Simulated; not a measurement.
**Optical response of a layer of Ga2TeS (model structure)**

A sheet has no bulk dielectric constant, so the results for Ga2TeS (model structure) are given per area. The structure is a model built here, which may or may not match a known phase.

Calculated with an electronic-structure code; DFT, PBE, plane-wave PAW, default files, scalar-relativistic, independent-particle optical response without local fields.

## 1. Set-up

The cell holds 4 atoms: 1 Te, 2 Ga and 1 S. Its edges and angles: a = 3.856 Å, b = 3.856 Å, c = 33.552 Å, α = 90.0°, β = 90.0°, γ = 120.0°. All Se replaced by Te in a single layer of Ga2SeS. Vacuum lies along c. The height across the vacuum is the one that the program set for its solve, not the one typed.

## 2. Relaxation

The structure was built or cut out here, so it is relaxed before any spectrum is computed.

This step: DFT, PBE, plane-wave PAW, default files, scalar-relativistic, relaxation.

Contents of input.yaml:

```yaml
crystal:
  lattice:
    - [3.85593787, 0.0, 0.0]
    - [-1.92796893, 3.33934015, 0.0]
    - [0.0, 0.0, 20.71316188]
  atoms:
    - { symbol: Te, position: [0.0, 0.0, 0.38229798] }
    - { symbol: Ga, position: [0.66666667, 0.33333333, 0.56615765] }
    - { symbol: Ga, position: [0.66666667, 0.33333333, 0.4426425] }
    - { symbol: S, position: [0.0, 0.0, 0.61770202] }
  periodic: [true, true, false]
kpoints:
  mp_grid: { grid: [8, 8, 1] }
scf:
  occupations: { method: fermi_dirac, width: 0.05 }
hamiltonian:
  xc: pbe
  pseudopotentials: { kind: paw }
output:
  forces: true
  stress: true
relax:
  f_tol: 0.02
  max_steps: 50
  cell: {}
```

Run with:

```bash
> dft run input.yaml --threads 4 --pin off --max-ram 8192MiB --backend cpu --events-out ev --progress --plain --runs-dir out
```

Numbers of over 12 decimals in the logs are rounded to 6 here.

Log:

```text
Warning: crystal.periodic: the lattice vector that does not repeat stood 0.000° off the slab's normal, 20.713 Å along it as the deck builds it. The run solves the slab on a vector along the normal, 33.552 Å long, with every atom where it was (on the deck's vector they left 15.84 Å outside them, and the widest stretch free of ions among them is 2.56 Å). A fractional position that the run reports is one of the run's ce [...]
crystal.periodic: the lattice vector that does not repeat stood 0.000° off the slab's normal, 20.713 Å along it as the deck builds it. The run solves the slab on a vector along the normal, 33.552 Å long, with every atom where it was (on the deck's vector they left 15.84 Å outside them, and the widest stretch free of ions among them is 2.56 Å). A fractional position that the run reports is one of the run's cell, which [...]
Engine: dft, x86_64-unknown-linux-gnu
Pseudopotentials: kind: paw
Pseudopotential: Te, paw, valence charge 16, recommended cutoff 420 eV (normal), Te.paw
Pseudopotential: Ga, paw, valence charge 13, recommended cutoff 420 eV (normal), Ga.paw
Pseudopotential: S, paw, valence charge 6, recommended cutoff 420 eV (normal), S.paw
Functional definition: PBE
  parameter kappa = 0.804
  parameter beta = 0.066725
  exchange = pbe_x(kappa = kappa, mu = beta*pi^2/3)
  correlation = pbe_c(beta = beta)
Crystal: 4 atoms, lattice volume = 432.024 Å³
Basis set: ecut = 420 eV, 8477 PW (Γ), exchange–correlation on 54×54×450 points (8 copies of the dense FFT grid, shifted against one another)
Bands: 29, of which v1, the nominal top of the filled ones, is band 24 counted from 1 (23 counted from 0)
Symmetry: 6 space group operations
Space group: P3m1 (ITA 156), of the structure as read, at distance tolerance 7.6e-5 Å
k-points: 10 of 64 (time reversal used)
Non-local potential: Te, projectors of the file, l = 0: 2, l = 1: 2, l = 2: 2, l = 3: 2
Non-local potential: Ga, projectors of the file, l = 0: 2, l = 1: 2, l = 2: 3, l = 3: 1
Non-local potential: S, projectors of the file, l = 0: 2, l = 1: 2, l = 2: 2
PAW form: soft (Blöchl's): semilocal exchange-correlation on the pseudo side does not see the compensation charge
PAW one-centre angular grid: Te, 590 points (default); XC on 64 Gauss nodes
PAW one-centre angular grid: Ga, 590 points (default); XC on 64 Gauss nodes
PAW one-centre angular grid: S, 110 points (default); XC on 64 Gauss nodes
Initial density: superposition of atomic densities (neutral atoms: chi_scale 0, normalization atom), corrected by the library's trained network
Initial wavefunctions: pseudopotential atomic-orbital guess
Functional: x = pbe(κ = 0.804, μ = 0.219515), c = pbe(β = 0.066725)
SCF iter   1: F=—  HF=-15449.677702 eV  |F-HF|=—  |Δ(HF+E_count)|=         —  Δρ=1.02e-3  dr2=1.55e-2  ethr=1.77e-3  ⟨swp⟩=12.9  Hψ=1969  notcnv=0
preconditioner: auto → Resta (q_TF=auto, 1.892 Å⁻¹)  ε∞=1.6  [insulator: Δε(μ)=1.762 eV  Ē_g=13.733 eV  σ=0.050 eV  W_gap=1.00  n_scr=38 (ndim 8)  ℏωp=11.0 eV  f_vac=0.740  D(μ)=0.00/eV (n_scr^D=0)  ε∞_Penn≈1.6  vacuum switching on, ρ_ref=1.4e-2 e/Å³]
SCF iter   2: F=—  HF=-15449.682229 eV  |F-HF|=—  |Δ(HF+E_count)|=   4.53e-3  Δρ=1.01e-3  dr2=5.36e-2  ethr=3.23e-5  ⟨swp⟩=3.4  Hψ=720  notcnv=0  defer=6
SCF iter   3: F=—  HF=-15449.676874 eV  |F-HF|=—  |Δ(HF+E_count)|=   5.35e-3  Δρ=4.15e-4  dr2=2.08e-3  ethr=3.23e-5  ⟨swp⟩=3.3  Hψ=491  notcnv=0  defer=6
SCF iter   4: F=—  HF=-15449.676983 eV  |F-HF|=—  |Δ(HF+E_count)|=   1.09e-4  Δρ=1.89e-4  dr2=1.97e-4  ethr=4.34e-6  ⟨swp⟩=2.6  Hψ=611  notcnv=0  defer=5
SCF iter   5: F=—  HF=-15449.677060 eV  |F-HF|=—  |Δ(HF+E_count)|=   7.66e-5  Δρ=7.94e-5  dr2=2.02e-5  ethr=4.11e-7  ⟨swp⟩=3.3  Hψ=614  notcnv=0  defer=5
SCF iter   6: F=—  HF=-15449.677041 eV  |F-HF|=—  |Δ(HF+E_count)|=   1.94e-5  Δρ=3.04e-5  dr2=9.04e-6  ethr=4.20e-8  ⟨swp⟩=3.2  Hψ=640  notcnv=0  defer=5
SCF iter   7: F=—  HF=-15449.677041 eV  |F-HF|=—  |Δ(HF+E_count)|=   8.38e-7  Δρ=1.07e-5  dr2=6.76e-7  ethr=1.88e-8  ⟨swp⟩=2.5  Hψ=534  notcnv=0  defer=5
SCF iter   8: F=-15449.677042 eV  HF=-15449.677042 eV  |F-HF|=9.67e-8  |Δ(HF+E_count)|=   4.47e-7  Δρ=3.75e-6  dr2=4.53e-8  ethr=2.08e-10  ⟨swp⟩=5.2  Hψ=1611  notcnv=0
SCF 1 converged in 8 iterations: F = -15449.677042 eV  dr2 = 4.53e-8
  greatest PAW one-centre occupation: 0.998 electrons in one spin orbital (limit 2), on the Te atom at site 0 (counted from 0), in its partial waves of l = 2
relax step   1: F+E_penalty+E_count = -15449.67704194 eV  Δ(F+E_penalty+E_count) = +0.000e0 eV  max|allowed force component| = 1.624e0 eV/Å  Δτ_max = 0.0000 Å  P = +1.844 N/m  Ω = 432.024 Å³  fix = [c, alpha, beta]  reactions: c +0.000 N/m  (8 SCF iters, dr2 threshold 1.00e-7 eV, accepted)
Crystal: 4 atoms, lattice volume = 439.871 Å³
Basis set: ecut = 420 eV, 8729 PW (Γ), exchange–correlation on 54×54×450 points (8 copies of the dense FFT grid, shifted against one another)
Initial density: handed on by an earlier stage of this run
Initial wavefunctions: those handed on with the density
iter 1 solved again at ethr=8.48e-4 eV; its pass at ethr=3.10e-3 eV (dr2=4.07e-1 eV) is discarded
SCF iter   1: F=—  HF=-15449.816076 eV  |F-HF|=—  |Δ(HF+E_count)|=         —  Δρ=4.04e-3  dr2=4.10e-1  ethr=8.48e-4  ⟨swp⟩=2.0  Hψ=2045  notcnv=0
preconditioner: auto → Resta (q_TF=auto, 1.886 Å⁻¹)  ε∞=1.6  [insulator: Δε(μ)=0.915 eV  Ē_g=13.595 eV  σ=0.050 eV  W_gap=1.00  n_scr=38 (ndim 8)  ℏωp=10.9 eV  f_vac=0.740  D(μ)=0.00/eV (n_scr^D=0)  ε∞_Penn≈1.6  vacuum switching on, ρ_ref=1.3e-2 e/Å³]
SCF iter   2: F=—  HF=-15449.969776 eV  |F-HF|=—  |Δ(HF+E_count)|=   1.54e-1  Δρ=6.06e-3  dr2=2.71e0  ethr=8.48e-4  ⟨swp⟩=5.7  Hψ=689  notcnv=0  defer=2  recentre
preconditioner: auto → LDOS  [insulator: Δε(μ)=0.160 eV  Ē_g=13.648 eV  σ=0.050 eV  W_gap=0.54  n_scr=38 (ndim 8)  ℏωp=10.9 eV  f_vac=0.740  D(μ)=0.74/eV (n_scr^D=4)  ε∞_Penn≈1.6  β→1.0]
SCF iter   3: F=—  HF=-15449.787664 eV  |F-HF|=—  |Δ(HF+E_count)|=   1.82e-1  Δρ=2.74e-3  dr2=1.71e-1  ethr=8.48e-4  ⟨swp⟩=5.8  Hψ=590  notcnv=0
SCF iter   4: F=—  HF=-15449.768926 eV  |F-HF|=—  |Δ(HF+E_count)|=   1.87e-2  Δρ=8.10e-4  dr2=8.35e-3  ethr=3.56e-4  ⟨swp⟩=4.5  Hψ=553  notcnv=0  defer=3
SCF iter   5: F=—  HF=-15449.766923 eV  |F-HF|=—  |Δ(HF+E_count)|=   2.00e-3  Δρ=2.06e-4  dr2=6.03e-4  ethr=1.74e-5  ⟨swp⟩=3.2  Hψ=580  notcnv=0  defer=3
SCF iter   6: F=—  HF=-15449.766892 eV  |F-HF|=—  |Δ(HF+E_count)|=   3.11e-5  Δρ=9.64e-5  dr2=6.53e-5  ethr=1.26e-6  ⟨swp⟩=2.7  Hψ=496  notcnv=0  defer=3
SCF iter   7: F=—  HF=-15449.766889 eV  |F-HF|=—  |Δ(HF+E_count)|=   2.81e-6  Δρ=2.40e-5  dr2=2.93e-6  ethr=1.36e-7  ⟨swp⟩=2.8  Hψ=618  notcnv=0  defer=3
SCF iter   8: F=-15449.766891 eV  HF=-15449.766890 eV  |F-HF|=5.45e-7  |Δ(HF+E_count)|=   1.31e-6  Δρ=8.77e-6  dr2=2.94e-7  ethr=8.33e-10  ⟨swp⟩=5.1  Hψ=1607  notcnv=0
SCF 2 converged in 8 iterations: F = -15449.766891 eV  dr2 = 2.94e-7
relax step   2: F+E_penalty+E_count = -15449.76689079 eV  Δ(F+E_penalty+E_count) = -8.985e-2 eV  max|allowed force component| = 8.987e-1 eV/Å  Δτ_max = 0.1457 Å  P = -0.533 N/m  Ω = 439.871 Å³  energy of the carried Pulay correction = -3.521e-4 eV  fix = [c, alpha, beta]  reactions: c -0.000 N/m  (8 SCF iters, dr2 threshold 4.00e-7 eV, accepted)
Crystal: 4 atoms, lattice volume = 442.572 Å³
Basis set: ecut = 420 eV, 8765 PW (Γ), exchange–correlation on 54×54×450 points (8 copies of the dense FFT grid, shifted against one another)
iter 1 solved again at ethr=1.24e-4 eV; its pass at ethr=3.10e-3 eV (dr2=5.94e-2 eV) is discarded
SCF iter   1: F=—  HF=-15449.822957 eV  |F-HF|=—  |Δ(HF+E_count)|=         —  Δρ=1.57e-3  dr2=6.12e-2  ethr=1.24e-4  ⟨swp⟩=2.0  Hψ=1751  notcnv=0
preconditioner: auto → Resta (q_TF=auto, 1.884 Å⁻¹)  ε∞=1.6  [insulator: Δε(μ)=0.682 eV  Ē_g=13.703 eV  σ=0.050 eV  W_gap=1.00  n_scr=38 (ndim 8)  ℏωp=10.9 eV  f_vac=0.743  D(μ)=0.00/eV (n_scr^D=0)  ε∞_Penn≈1.6  vacuum switching on, ρ_ref=1.4e-2 e/Å³]
SCF iter   2: F=—  HF=-15449.839405 eV  |F-HF|=—  |Δ(HF+E_count)|=   1.64e-2  Δρ=2.01e-3  dr2=2.41e-1  ethr=1.24e-4  ⟨swp⟩=5.1  Hψ=576  notcnv=0  defer=1  recentre
SCF iter   3: F=—  HF=-15449.816547 eV  |F-HF|=—  |Δ(HF+E_count)|=   2.29e-2  Δρ=1.00e-3  dr2=8.79e-3  ethr=1.24e-4  ⟨swp⟩=4.7  Hψ=502  notcnv=0  defer=7
SCF iter   4: F=—  HF=-15449.814923 eV  |F-HF|=—  |Δ(HF+E_count)|=   1.62e-3  Δρ=1.86e-4  dr2=1.48e-4  ethr=1.83e-5  ⟨swp⟩=3.1  Hψ=458  notcnv=0  defer=5
SCF iter   5: F=—  HF=-15449.814884 eV  |F-HF|=—  |Δ(HF+E_count)|=   3.87e-5  Δρ=6.61e-5  dr2=2.39e-5  ethr=3.09e-7  ⟨swp⟩=3.1  Hψ=591  notcnv=0  defer=5
SCF iter   6: F=—  HF=-15449.814883 eV  |F-HF|=—  |Δ(HF+E_count)|=   1.79e-6  Δρ=2.48e-5  dr2=2.38e-6  ethr=4.99e-8  ⟨swp⟩=2.7  Hψ=590  notcnv=0  defer=5
SCF iter   7: F=-15449.814883 eV  HF=-15449.814883 eV  |F-HF|=8.15e-8  |Δ(HF+E_count)|=   2.35e-7  Δρ=8.13e-6  dr2=3.22e-7  ethr=8.33e-10  ⟨swp⟩=7.0  Hψ=1488  notcnv=0
SCF 3 converged in 7 iterations: F = -15449.814883 eV  dr2 = 3.22e-7
relax step   3: F+E_penalty+E_count = -15449.81488266 eV  Δ(F+E_penalty+E_count) = -4.799e-2 eV  max|allowed force component| = 7.475e-2 eV/Å  Δτ_max = 0.0746 Å  P = -0.052 N/m  Ω = 442.572 Å³  energy of the carried Pulay correction = -4.718e-4 eV  fix = [c, alpha, beta]  reactions: c -0.000 N/m  (7 SCF iters, dr2 threshold 4.00e-7 eV, accepted)
[...]
relax step   4: F+E_penalty+E_count = -15449.81541184 eV  Δ(F+E_penalty+E_count) = -5.292e-4 eV  max|allowed force component| = 5.935e-3 eV/Å  Δτ_max = 0.0089 Å  P = -0.014 N/m  Ω = 441.449 Å³  energy of the carried Pulay correction = -4.221e-4 eV  fix = [c, alpha, beta]  reactions: c -0.000 N/m  (6 SCF iters, dr2 threshold 3.49e-7 eV, accepted)
Initial wavefunctions: pseudopotential atomic-orbital guess (no wavefunctions were taken with the density)
iter 1 solved again at ethr=1.01e-6 eV; its pass at ethr=3.10e-3 eV (dr2=4.84e-4 eV) is discarded
SCF iter   1: F=—  HF=-15449.808530 eV  |F-HF|=—  |Δ(HF+E_count)|=         —  Δρ=1.66e-4  dr2=3.09e-6  ethr=1.01e-6  ⟨swp⟩=5.1  Hψ=2947  notcnv=0
preconditioner: auto → Resta (q_TF=auto, 1.885 Å⁻¹)  ε∞=1.6  [insulator: Δε(μ)=0.914 eV  Ē_g=13.686 eV  σ=0.050 eV  W_gap=1.00  n_scr=38 (ndim 8)  ℏωp=10.9 eV  f_vac=0.742  D(μ)=0.00/eV (n_scr^D=0)  ε∞_Penn≈1.6  vacuum switching on, ρ_ref=1.4e-2 e/Å³]
SCF iter   2: F=—  HF=-15449.813311 eV  |F-HF|=—  |Δ(HF+E_count)|=   4.78e-3  Δρ=8.34e-5  dr2=1.34e-6  ethr=6.44e-9  ⟨swp⟩=3.8  Hψ=698  notcnv=0
SCF iter   3: F=—  HF=-15449.815246 eV  |F-HF|=—  |Δ(HF+E_count)|=   1.94e-3  Δρ=3.21e-5  dr2=2.04e-6  ethr=2.78e-9  ⟨swp⟩=4.1  Hψ=664  notcnv=0
SCF iter   4: F=—  HF=-15449.815724 eV  |F-HF|=—  |Δ(HF+E_count)|=   4.78e-4  Δρ=1.01e-5  dr2=1.21e-6  ethr=2.78e-9  ⟨swp⟩=2.5  Hψ=358  notcnv=0
SCF iter   5: F=—  HF=-15449.815788 eV  |F-HF|=—  |Δ(HF+E_count)|=   6.32e-5  Δρ=4.19e-6  dr2=9.63e-9  ethr=2.51e-9  ⟨swp⟩=1.8  Hψ=342  notcnv=0
SCF iter   6: F=—  HF=-15449.815812 eV  |F-HF|=—  |Δ(HF+E_count)|=   2.43e-5  Δρ=1.04e-6  dr2=1.58e-9  ethr=2.01e-11  ⟨swp⟩=3.8  Hψ=611  notcnv=0
SCF iter   7: F=—  HF=-15449.815815 eV  |F-HF|=—  |Δ(HF+E_count)|=   2.74e-6  Δρ=2.55e-7  dr2=1.98e-10  ethr=3.30e-12  ⟨swp⟩=2.6  Hψ=558  notcnv=0
SCF iter   8: F=—  HF=-15449.815815 eV  |F-HF|=—  |Δ(HF+E_count)|=   3.58e-7  Δρ=6.54e-8  dr2=2.16e-11  ethr=1.00e-12  ⟨swp⟩=3.0  Hψ=513  notcnv=0
SCF iter   9: F=-15449.815815 eV  HF=-15449.815815 eV  |F-HF|=9.17e-10  |Δ(HF+E_count)|=   4.26e-9  Δρ=2.23e-8  dr2=3.98e-12  ethr=1.00e-12  ⟨swp⟩=8.4  Hψ=1710  notcnv=0
SCF 5 converged in 9 iterations: F = -15449.815815 eV  dr2 = 3.98e-12
relax step   5: F+E_penalty+E_count = -15449.81581496 eV  Δ(F+E_penalty+E_count) = -4.031e-4 eV  max|allowed force component| = 5.946e-3 eV/Å  Δτ_max = 0.0000 Å  P = -0.015 N/m  Ω = 441.449 Å³  fix = [c, alpha, beta]  reactions: c -0.000 N/m  stress off target by 1.50e-2 N/m on what of the cell is left free  SCF on the basis re-selected at this cell (its energy is not comparable with the rows above)  (9 SCF iters)
basis re-selected at this cell: Δ(F+E_penalty+E_count) = -4.031e-4 eV, ΔP = -0.001 N/m vs the last step (what re-selecting the basis moved, of the pressure what is left beyond the Pulay correction that the steps carried, after the strain that the cell walked since its last selection, with what the two solves' SCF thresholds leave and, on support functions, any second-order correction that the steps lacked; it is no m [...]
SCF converged after 9 iterations
Free energy (F): -15449.815815 eV
Harris-Foulkes:  -15449.815815 eV  (|F-HF|=9.17e-10)
Internal energy: -15449.815810 eV  (E = F + TS)
E sigma→0 (E₀):  -15449.815813 eV
Entropy (-TS):   -0.000005 eV (-0.001 meV/atom)
Fermi energy:    -4.734459 eV
--- Per-component energies (eV) ---
  E_band       = -1001.537924
  E_kinetic    = 515.736714
  E_local      = -104220.827113  (includes V_loc(G=0)·N_el)
  E_nonlocal   = 567.547871
  E_hartree    = 51824.236260
  E_xc         = -357.918431
  E_vxc        = -305.166045  (∫ρ·V_xc dr)
  E_paw        = -9240.215989  (= ΣΔE_a)
  E_vpaw       = -1207.301250  (= ΣTr[D̂ρ^β])
  E_aug_tail   = -0.000417  (compensation charges beyond the density's cutoff)
  E_ewald      = 45461.625295
  E_smearing   = -0.000005  (= −TS)
  E_closure    = -0.000000  (closes the sum)
  Σ components = -15449.815815   (vs F -15449.815815, Δ=0.00e0)
--- Forces (eV/Å), atoms counted from 1 ---
  atom   1  Te     0.00000000    -0.00000000    -0.00076928
  atom   2  Ga    -0.00000000     0.00000000    -0.00292555
  atom   3  Ga     0.00000000     0.00000000     0.00594531
  atom   4  S      0.00000000    -0.00000000    -0.00225183
  max |Σ_I F_I| component: 1.35e-6 eV/Å
--- 2D stress c σ (N/m, compression-positive) ---
       -0.014998       0.000000      -0.000000
        0.000000      -0.014998       0.000000
       -0.000000       0.000000      -0.000000
  P = ½ c Tr σ = -0.0150 N/m
--- Relaxed structure (4 steps of the walk, 4 accepted, 1 SCFs on fresh bases) ---
  F+E_penalty+E_count = -15449.81581496 eV   max|allowed force component| = 5.946e-3 eV/Å   (the final SCF, on the basis selected at the relaxed cell)
  cell:  # Å, volume = 441.4492 Å³
    - [3.897771, -2.9180697961451915e-9, 0]
    - [-1.948885, 3.375569, 0]
    - [0, 0, 33.551924]
  atoms:
    - { symbol: Te, position: [-9.059752238378613e-18, -1.8503717008320295e-17, 0.235414] }
    - { symbol: Ga, position: [0.666667, 0.333333, 0.349939] }
    - { symbol: Ga, position: [0.666667, 0.333333, 0.276340] }
    - { symbol: S, position: [-8.31714608139407e-18, -1.8503717008962262e-17, 0.378433] }
```

Run time: 5.4 s. Hardware: 4 threads of AMD EPYC 9R45, shared host; peak memory 0.8 GiB.

With the open boundary the program solves in a cell lengthened to 33.6 Å along the normal; volumes below are of that cell.

Relaxation path:

| step | energy less that of the first step (eV) | largest force component (eV/Å) | volume (Å³) |
| --- | --- | --- | --- |
| 1 | 0.0000 | 1.6244 | 432.02 |
| 2 | -0.0898 | 0.8987 | 439.87 |
| 3 | -0.1378 | 0.0747 | 442.57 |
| 4 | -0.1384 | 0.0059 | 441.45 |
| 5* | -0.1388 | 0.0059 | 441.45 |

Relaxation steps marked * repeat the geometry before them on a plane-wave basis chosen anew for their cell, so energy and pressure can jump there.

Forces are held to the 6 operations that the run works with; a distortion that breaks them can't arise in this run.

| cell as run | before | after | change |
| --- | --- | --- | --- |
| a (Å) | 3.856 | 3.898 | +1.1 % |
| b (Å) | 3.856 | 3.898 | +1.1 % |

The atoms that moved most (Å, along periodic axes as changes of fractional coordinates times the final cell, across vacuum about the mean position):

| atom | dx | dy | dz | length |
| --- | --- | --- | --- | --- |
| Ga3 | 0.000 | 0.000 | 0.103 | 0.103 |
| S4 | 0.000 | 0.000 | -0.097 | 0.097 |
| Te1 | 0.000 | 0.000 | -0.020 | 0.020 |
| Ga2 | 0.000 | 0.000 | 0.014 | 0.014 |

Final coordinates:

```xyz
4
Lattice="3.8978 0.0000 0.0000 -1.9489 3.3756 0.0000 0.0000 0.0000 33.5519" Properties=species:S:1:pos:R:3
Te    0.0000    0.0000    7.8986
Ga    1.9489    1.1252   11.7411
Ga    1.9489    1.1252    9.2717
S     0.0000    0.0000   12.6972
```

The relaxation ends with a largest force component of 0.0059 eV/Å.

(Continued in part 2 of 2.)

[Logs are printed without paths, hosts, clocks, repeated set-up lines and the standing remarks that a program may print on its own settings, such as how far it seeks lower states.]

[Hosts, paths, dates, database ids (printed as entryN), source tags and the programs' standing remarks are cut or masked in the printed files.]
